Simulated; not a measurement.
## ScS (Fm-3m): vibrational entropy S against temperature, fitted and tested on a withheld row

The database entry behind the starting cell differs from later determinations by our own check (about 0.5 % short, Sc-poor sample), so it need not match the best structure at ambient conditions.

System: ScS (Fm-3m), 1 Sc and 1 S in the cell. Cell as run: a = 3.639, b = 3.639, c = 3.639 Å, angles 60.0, 60.0, 60.0°, 2 atoms. From the study “ScS (Fm-3m): from the cell to its phonons”.

Method: DFT PBEsol, scalar-relativistic, plane waves, PAW; PAW set soft_1. Settings shared by all rows: cutoff 420 eV, 16×16×16 k-mesh, 4×4×4 q-mesh, Methfessel-Paxton occupations, smearing width 0.2 eV, PAW set soft 1. The phonon runs are without spin polarisation, although the cell has an odd electron count. These are harmonic frequencies at zero temperature: anharmonic shifts, linewidths and thermal expansion are left out.

Harmonic thermodynamic functions per atom, from the density of states. Interpolated from a 4×4×4 q mesh.

Computed values, one withheld:

```tsv
temperature (K)	vibrational entropy S (J/mol-atom/K)
0	0.00
50	1.43
100	6.74
200	17.85
300	26.43
400	?
500	38.31
600	42.71
700	46.46
800	49.73
900	52.62
1000	55.22
```

Q: What vibrational entropy S should the row at temperature = 400 K hold? Fit a suitable law to the other rows.

**Law.** At high temperature the harmonic entropy is S = 3R [ln(T/θ₀) + 1] + b/T², with kθ₀ the geometric mean of ħω, so S − 3R ln T is a straight line in 1/T² (3R = 24.943 J/(mol K), T in K). Only rows from 300 K up are used. In symbols, S − 3R ln T = c0 + c1 (10⁴/T²), with vibrational entropy S in J/mol-atom/K.

**Fit.** Least squares on 7 rows: the means are 0.0338953 for 10⁴/T² and -116.784 for S − 3R ln T; the sums about the means are Sxx = 0.00758787 and Sxy = 0.092902. So c1 = Sxy/Sxx = 12.2435 and c0 = -116.784 − c1 × 0.0338953 = -117.199.

```tsv
temperature (K)	10⁴/T²	S − 3R ln T	computed	fit	computed − fit
300	0.11111	-115.8417	26.43	26.433	-0.003
500	0.04	-116.7035	38.31	38.304	0.006
600	0.027778	-116.8512	42.71	42.702	0.008
700	0.020408	-116.9462	46.46	46.457	0.003
800	0.015625	-117.0069	49.73	49.729	0.001
900	0.012346	-117.0549	52.62	52.627	-0.007
1000	0.01	-117.0829	55.22	55.226	-0.006
```

The intercept is 3R (1 − ln θ₀), so θ₀ = exp(1 − c0/3R) = 298 K, or 207 cm⁻¹.

**Prediction.** At temperature = 400 K, 10⁴/T² = 0.0625, the fit gives S − 3R ln T = -116.4338, so the law predicts 33.014 J/mol-atom/K. The computed value is 33.02 J/mol-atom/K, within one unit of its last digit of the prediction. The row lies between fitted rows, so this is an interpolation.

Measured cost: 6.4 min on 4 threads of Intel Xeon Platinum 8259CL at 2.50GHz (Skylake/Cascade Lake), shared host (DFPT phonons, PBEsol, ScS, 2 atoms, k-mesh 16×16×16, cutoff 420 eV, q-mesh 4×4×4).

[Logs are printed without paths, hosts, clocks, repeated set-up lines and the standing remarks that a program may print on its own settings, such as how far it seeks lower states.]

[Hosts, paths, dates, database ids (printed as entryN), source tags and the programs' standing remarks are cut or masked in the printed files.]
